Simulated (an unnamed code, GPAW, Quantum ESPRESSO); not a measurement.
# Angle-resolved view of monolayer T-VS2, part 4 of 8

Wanted: the bands by layer, the work function or ionisation potential, and valence spectra of monolayer T-VS2.

unnamed code, Quantum ESPRESSO 7.5 and GPAW 26.7.0; DFT, PBEsol, plane-wave PAW, default files, scalar-relativistic (the session's first sound run).

So far, work function, upper face (eV): step 3 (relaxing the atoms) 5.62; step 4 (layer-resolved bands, DOS and potential) 5.62.

## Step 5: Quantum ESPRESSO: self-consistent run

This step: DFT, PBEsol, plane waves, ultrasoft GBRV pseudopotentials, scalar-relativistic (Quantum ESPRESSO 7.5).

The main run's cell is run in Quantum ESPRESSO, with other potentials, to see which digits hang on the program.

scf.in reads:

```
&control
  calculation = 'scf'
  prefix = 'pes'
  outdir = './tmp'
  pseudo_dir = './pp'
  tprnfor = .true.
/
&system
  ibrav = 0
  nat = 3
  ntyp = 2
  ecutwfc = 40.0
  ecutrho = 200.0
  occupations = 'smearing'
  nbnd = 21
  smearing = 'fd'
  degauss = 0.00367
  nspin = 2
  starting_magnetization(2) = 0.154
/
&electrons
  conv_thr = 1.8e-08
  mixing_beta = 0.3
  electron_maxstep = 120
  mixing_mode = 'local-TF'
/
ATOMIC_SPECIES
S 32.0600 s_pbesol_v1.4.uspp.F.UPF
V 50.9415 v_pbesol_v1.4.uspp.F.UPF
CELL_PARAMETERS angstrom
 3.264513223 0.000000000 0.000000000
 1.632254186 2.827174616 0.000000000
 0.000000000 0.000000000 17.849477930
ATOMIC_POSITIONS crystal
S 0.777374790 0.559444426 0.579105297
V 0.444038951 0.226129449 0.500000000
S 0.110703112 0.892814473 0.420894703
K_POINTS automatic
12 12 1 0 0 0
```

Started as:

```sh
OMP_NUM_THREADS=1 mpirun -n 4 pw.x -nk 4 -in scf.in > scf.out
```

What it wrote:

```text
Program PWSCF v.7.5 starts

     This program is part of the open-source Quantum ESPRESSO suite
     for quantum simulation of materials; please cite
         "P. Giannozzi et al., J. Phys.:Condens. Matter 21 395502 (2009);
         "P. Giannozzi et al., J. Phys.:Condens. Matter 29 465901 (2017);
         "P. Giannozzi et al., J. Chem. Phys. 152 154105 (2020);
          URL
     in publications or presentations arising from this work. More details at

     Parallel version (MPI & OpenMP), running on       4 processor cores
     Number of MPI processes:                 4
     Threads/MPI process:                     1

     MPI processes distributed on     1 nodes
     16629 MiB available memory on the printing compute node when the environment starts

     Current dimensions of program PWSCF are:
     Max number of different atomic species (ntypx) = 10
     Max number of k-points (npk) =  40000
     Max angular momentum in pseudopotentials (lmaxx) =  4

     K-points division:     npool     =       4
     Subspace diagonalization in iterative solution of the eigenvalue problem:
     a serial algorithm will be used

     G-vector sticks info
     --------------------
     sticks:   dense  smooth     PW     G-vecs:    dense   smooth      PW
     Sum         517     421    139                53023    38175    7175

     Using Slab Decomposition

     bravais-lattice index     =            0
     lattice parameter (alat)  =       6.1690  a.u.
     unit-cell volume          =    1111.7143 (a.u.)^3
     number of atoms/cell      =            3
     number of atomic types    =            2
     number of electrons       =        25.00
     number of Kohn-Sham states=           21
     kinetic-energy cutoff     =      40.0000  Ry
     charge density cutoff     =     200.0000  Ry
     scf convergence threshold =      1.8E-08
     mixing beta               =       0.3000
     number of iterations used =            8  local-TF  mixing
     Exchange-correlation= SLA  PW   PSX  PSC
                           (   1   4  10   8   0   0   0)

     celldm(1)=   6.169036  celldm(2)=   0.000000  celldm(3)=   0.000000
     celldm(4)=   0.000000  celldm(5)=   0.000000  celldm(6)=   0.000000

     crystal axes: (cart. coord. in units of alat)
               a(1) = (   1.000000   0.000000   0.000000 )
               a(2) = (   0.499999   0.866033   0.000000 )
               a(3) = (   0.000000   0.000000   5.467730 )

     reciprocal axes: (cart. coord. in units 2 pi/alat)
               b(1) = (  1.000000 -0.577345  0.000000 )
               b(2) = (  0.000000  1.154691  0.000000 )
               b(3) = (  0.000000  0.000000  0.182891 )

     PseudoPot. # 1 for S  read from file:
     ./pp/s_pbesol_v1.4.uspp.F.UPF
     Pseudo is Ultrasoft + core correction, Zval =  6.0
     Generated by new atomic code, or converted to UPF format
     Using radial grid of  907 points,  6 beta functions with:
                l(1) =   0
                l(2) =   0
                l(3) =   1
                l(4) =   1
                l(5) =   2
                l(6) =   2
     Q(r) pseudized with  8 coefficients,  rinner =    1.300   1.300   1.300
                                                       1.300   1.300

     PseudoPot. # 2 for V  read from file:
     ./pp/v_pbesol_v1.4.uspp.F.UPF
     Pseudo is Ultrasoft + core correction, Zval = 13.0
     Generated by new atomic code, or converted to UPF format
     Using radial grid of  853 points,  6 beta functions with:
                l(1) =   0
                l(2) =   0
                l(3) =   1
                l(4) =   1
                l(5) =   2
                l(6) =   2
     Q(r) pseudized with  8 coefficients,  rinner =    1.100   1.100   1.100
                                                       1.100   1.100

     atomic species   valence    mass     pseudopotential
     S                 6.00    32.06000     S ( 1.00)
     V                13.00    50.94150     V ( 1.00)

     Starting magnetic structure
     atomic species   magnetization
     S               0.000
     V               0.154

     No symmetry found

   Cartesian axes

     site n.     atom                  positions (alat units)
         1        S      tau(   1) = (   1.0570966   0.4844971   3.1663916  )
         2        V      tau(   2) = (   0.5571035   0.1958355   2.7338652  )
         3        S      tau(   3) = (   0.5571097   0.7732064   2.3013387  )

     number of k points=    74  Fermi-Dirac smearing, width (Ry)=  0.0037
                       cart. coord. in units 2pi/alat
        k(    1) = (   0.0000000   0.0000000   0.0000000), wk =   0.0069444
        k(    2) = (   0.0000000   0.0962243   0.0000000), wk =   0.0138889
        k(    3) = (   0.0000000   0.1924485   0.0000000), wk =   0.0138889
        k(    4) = (   0.0000000   0.2886728   0.0000000), wk =   0.0138889
        k(    5) = (   0.0000000   0.3848970   0.0000000), wk =   0.0138889
        k(    6) = (   0.0000000   0.4811213   0.0000000), wk =   0.0138889
        k(    7) = (   0.0000000  -0.5773455   0.0000000), wk =   0.0069444
        k(    8) = (   0.0833333  -0.0481121   0.0000000), wk =   0.0138889
        k(    9) = (   0.0833333   0.0481122   0.0000000), wk =   0.0138889
        k(   10) = (   0.0833333   0.1443365   0.0000000), wk =   0.0138889
        k(   11) = (   0.0833333   0.2405607   0.0000000), wk =   0.0138889
        k(   12) = (   0.0833333   0.3367850   0.0000000), wk =   0.0138889
        k(   13) = (   0.0833333   0.4330092   0.0000000), wk =   0.0138889
        k(   14) = (   0.0833333  -0.6254576   0.0000000), wk =   0.0138889
        k(   15) = (   0.0833333  -0.5292333   0.0000000), wk =   0.0138889
        k(   16) = (   0.0833333  -0.4330091   0.0000000), wk =   0.0138889
[...]
k(   67) = (   0.4166667  -0.3367845   0.0000000), wk =   0.0138889
        k(   68) = (  -0.5000000   0.2886723   0.0000000), wk =   0.0069444
        k(   69) = (  -0.5000000   0.3848966   0.0000000), wk =   0.0138889
        k(   70) = (  -0.5000000   0.4811208   0.0000000), wk =   0.0138889
        k(   71) = (  -0.5000000   0.5773451   0.0000000), wk =   0.0138889
        k(   72) = (  -0.5000000   0.6735693   0.0000000), wk =   0.0138889
        k(   73) = (  -0.5000000   0.7697936   0.0000000), wk =   0.0138889
        k(   74) = (  -0.5000000  -0.2886732   0.0000000), wk =   0.0069444

     Dense  grid:    53023 G-vectors     FFT dimensions: (  27,  27, 160)

     Smooth grid:    38175 G-vectors     FFT dimensions: (  25,  25, 135)

[...]
absolute magnetization    =     0.85 Bohr mag/cell

     iteration #  8     ecut=    40.00 Ry     beta= 0.30
     Davidson diagonalization with overlap
     ethr =  3.26E-06,  avg # of iterations =  8.3

     negative rho (up, down):  8.969E-04 1.595E-03

     total energy              =    -193.19965739 Ry
     estimated scf accuracy    <       0.00035788 Ry

     total magnetization       =     0.59 Bohr mag/cell
     absolute magnetization    =     0.75 Bohr mag/cell

     iteration #  9     ecut=    40.00 Ry     beta= 0.30
     Davidson diagonalization with overlap
     ethr =  1.43E-06,  avg # of iterations =  5.6

     negative rho (up, down):  2.212E-03 2.864E-03

     total energy              =    -193.19981491 Ry
     estimated scf accuracy    <       0.00017388 Ry

     total magnetization       =     0.54 Bohr mag/cell
     absolute magnetization    =     0.70 Bohr mag/cell

     iteration # 10     ecut=    40.00 Ry     beta= 0.30
     Davidson diagonalization with overlap
     ethr =  6.96E-07,  avg # of iterations =  6.0

     negative rho (up, down):  1.666E-03 2.271E-03

     total energy              =    -193.19981626 Ry
     estimated scf accuracy    <       0.00007843 Ry

     total magnetization       =     0.53 Bohr mag/cell
     absolute magnetization    =     0.68 Bohr mag/cell

     iteration # 11     ecut=    40.00 Ry     beta= 0.30
     Davidson diagonalization with overlap
     ethr =  3.14E-07,  avg # of iterations =  2.3

     negative rho (up, down):  1.033E-03 1.609E-03

     total energy              =    -193.19983287 Ry
     estimated scf accuracy    <       0.00002225 Ry

     total magnetization       =     0.53 Bohr mag/cell
     absolute magnetization    =     0.68 Bohr mag/cell

     iteration # 12     ecut=    40.00 Ry     beta= 0.30
     Davidson diagonalization with overlap
     ethr =  8.90E-08,  avg # of iterations =  8.1

     negative rho (up, down):  1.015E-03 1.597E-03

     total energy              =    -193.19983555 Ry
     estimated scf accuracy    <       0.00000122 Ry

     total magnetization       =     0.53 Bohr mag/cell
     absolute magnetization    =     0.68 Bohr mag/cell

     iteration # 13     ecut=    40.00 Ry     beta= 0.30
     Davidson diagonalization with overlap
     ethr =  4.89E-09,  avg # of iterations =  2.0

     negative rho (up, down):  9.248E-04 1.524E-03

     total energy              =    -193.19983856 Ry
     estimated scf accuracy    <       0.00000089 Ry

     total magnetization       =     0.53 Bohr mag/cell
     absolute magnetization    =     0.68 Bohr mag/cell

     iteration # 14     ecut=    40.00 Ry     beta= 0.30
     Davidson diagonalization with overlap
     ethr =  3.55E-09,  avg # of iterations =  5.2

     negative rho (up, down):  9.175E-04 1.518E-03

     total energy              =    -193.19983961 Ry
     estimated scf accuracy    <       0.00000044 Ry

     total magnetization       =     0.53 Bohr mag/cell
     absolute magnetization    =     0.68 Bohr mag/cell

     iteration # 15     ecut=    40.00 Ry     beta= 0.30
     Davidson diagonalization with overlap
     ethr =  1.77E-09,  avg # of iterations =  1.4

     negative rho (up, down):  9.195E-04 1.524E-03

     total energy              =    -193.19983984 Ry
     estimated scf accuracy    <       0.00000040 Ry

     total magnetization       =     0.53 Bohr mag/cell
     absolute magnetization    =     0.69 Bohr mag/cell

     iteration # 16     ecut=    40.00 Ry     beta= 0.30
     Davidson diagonalization with overlap
     ethr =  1.59E-09,  avg # of iterations =  1.4

     negative rho (up, down):  9.110E-04 1.536E-03

     total energy              =    -193.19983419 Ry
     estimated scf accuracy    <       0.00000035 Ry

     total magnetization       =     0.54 Bohr mag/cell
     absolute magnetization    =     0.69 Bohr mag/cell

     iteration # 17     ecut=    40.00 Ry     beta= 0.30
     Davidson diagonalization with overlap
     ethr =  1.39E-09,  avg # of iterations =  3.8

     negative rho (up, down):  9.004E-04 1.541E-03

     total energy              =    -193.19984185 Ry
     estimated scf accuracy    <       0.00000018 Ry

     total magnetization       =     0.56 Bohr mag/cell
     absolute magnetization    =     0.71 Bohr mag/cell

     iteration # 18     ecut=    40.00 Ry     beta= 0.30
     Davidson diagonalization with overlap
     ethr =  7.35E-10,  avg # of iterations =  3.2

     negative rho (up, down):  9.018E-04 1.549E-03

     total energy              =    -193.19984386 Ry
     estimated scf accuracy    <       0.00000008 Ry

     total magnetization       =     0.57 Bohr mag/cell
     absolute magnetization    =     0.73 Bohr mag/cell

     iteration # 19     ecut=    40.00 Ry     beta= 0.30
     Davidson diagonalization with overlap
     ethr =  3.04E-10,  avg # of iterations =  3.5

     negative rho (up, down):  8.923E-04 1.546E-03

     total energy              =    -193.19984437 Ry
     estimated scf accuracy    <       0.00000003 Ry

     total magnetization       =     0.57 Bohr mag/cell
     absolute magnetization    =     0.73 Bohr mag/cell

     iteration # 20     ecut=    40.00 Ry     beta= 0.30
     Davidson diagonalization with overlap
     ethr =  1.15E-10,  avg # of iterations =  3.4

     negative rho (up, down):  8.894E-04 1.543E-03

     Magnetic moment per site  (integrated on atomic sphere of radius R)
     atom   1 (R=0.298)  charge=  3.9486  magn= -0.0254
     atom   2 (R=0.298)  charge= 10.6673  magn=  0.5212
     atom   3 (R=0.298)  charge=  3.9485  magn= -0.0254

     End of self-consistent calculation

     Number of k-points >= 100: set verbosity='high' to print the bands.

     the Fermi energy is    -1.0074 ev

!    total energy              =    -193.19984469 Ry
     estimated scf accuracy    <          5.8E-09 Ry
     smearing contrib. (-TS)   =      -0.00125541 Ry
     internal energy E=F+TS    =    -193.19858928 Ry

     The total energy is F=E-TS. E is the sum of the following terms:
     one-electron contribution =    -896.97737300 Ry
     hartree contribution      =     448.49035304 Ry
     xc contribution           =     -36.08351326 Ry
     ewald contribution        =     291.37194394 Ry

     total magnetization       =     0.57 Bohr mag/cell
     absolute magnetization    =     0.74 Bohr mag/cell

     convergence has been achieved in  20 iterations

     negative rho (up, down):  8.894E-04 1.543E-03

     Forces acting on atoms (cartesian axes, Ry/au):

     atom    1 type  1   force =     0.00000146    0.00000226    0.00153808
     atom    2 type  2   force =     0.00001047    0.00002254   -0.00000004
     atom    3 type  1   force =    -0.00001193   -0.00002480   -0.00153804

     Total force =     0.002175     Total SCF correction =     0.000029

     XML data file, charge density, pseudopotentials, collected wavefunctions

     Called by init_run:

     Called by electrons:

     Called by c_bands:

     Called by *egterg:

     Called by h_psi:

     General routines

     Parallel routines

=------------------------------------------------------------------------------=
   JOB DONE.
=------------------------------------------------------------------------------=
```

This step gave:

```yaml
free_energy: -2628.6178 eV
fermi_energy: -1.007 eV
absolute_magnetization: 0.74 μB
magnetization: 0.57 μB
site_moments: -0.0254, 0.5212, -0.0254 μB
```

The cell carries a net spin moment of 0.57 μB and an absolute one of 0.74 μB.

## Step 6: Quantum ESPRESSO: planar potential

pp.x writes the bare plus Hartree potential and average.x takes its planar mean, whose flat part in the vacuum is the vacuum level.

pp.in reads:

```
&inputpp
  prefix = 'pes'
  outdir = './tmp'
  filplot = 'v.dat'
  plot_num = 11
/
```

average.in reads:

```
1
v.dat
1.0
400
3
3.779
```

Started as:

```sh
OMP_NUM_THREADS=1 pp.x -in pp.in > pp.out
OMP_NUM_THREADS=1 average.x < average.in > average.out
```

What it wrote:

```text
[banner, memory and clock lines left out]
Program POST-PROC v.7.5 starts

          URL

     ./tmp/pes.save/

     IMPORTANT: XC functional enforced from input :
     Exchange-correlation= PBESOL
                           (   1   4  10   8   0   0   0)
     Any further DFT definition will be discarded
     Please, verify this is what you really want

     G-vector sticks info

     negative rho (up, down):  8.894E-04 1.543E-03

     Calling punch_plot, plot_num =  11
     Writing data to file  v.dat
     Message from routine chdens:
     namelist plot not found or invalid, exiting

Note: The following floating-point exceptions are signalling: IEEE_DENORMAL
```

Hardware: 1 MPI rank.

This step gave:

* work function, upper face: 5.614 eV
* work function, lower face: 5.614 eV

From the Fermi level. Table of planar mean, electrostatic potential by z:

z (Å), planar mean, electrostatic potential (eV) and a bar from the least value:
```
      0.0        5.6 ##############################
      0.5        5.6 ##############################
      1.0        5.6 ##############################
      1.5        5.6 ##############################
      2.0        5.6 ##############################
      2.5        5.6 ##############################
      3.0        5.6 ##############################
      3.5        5.6 ##############################
      4.0        5.6 ##############################
      4.5        5.6 ##############################
      5.0        5.6 ##############################
      5.5        5.5 ##############################
      6.0        5.2 #############################
      6.5        3.6 ###########################
      7.0       -3.6 ################
      7.5      -12.8 ###
      8.0       -7.6 ##########
      8.5       -9.5 #######
      9.0      -14.5 
      9.5       -7.2 ###########
     10.0      -10.0 #######
     10.5      -11.4 #####
     11.0       -0.3 #####################
     11.5        4.4 ############################
     12.0        5.4 ##############################
     12.5        5.6 ##############################
     13.0        5.6 ##############################
     13.5        5.6 ##############################
     14.0        5.6 ##############################
     14.5        5.6 ##############################
     15.0        5.6 ##############################
     15.5        5.6 ##############################
     16.0        5.6 ##############################
     16.5        5.6 ##############################
     17.0        5.6 ##############################
     17.5        5.6 ##############################
```

(Part 4 of 8 ends here.)

[Logs are printed without paths, hosts, clocks, repeated set-up lines and the standing remarks that a program may print on its own settings, such as how far it seeks lower states.]

[Hosts, paths, dates, database ids (printed as entryN), source tags and the programs' standing remarks are cut or masked in the printed files.]

[Maps of the electrostatic potential energy from the unnamed code leave out the sawtooth potential of an applied field or a dipole correction, so their vacuum need not be flat; work functions include it.]
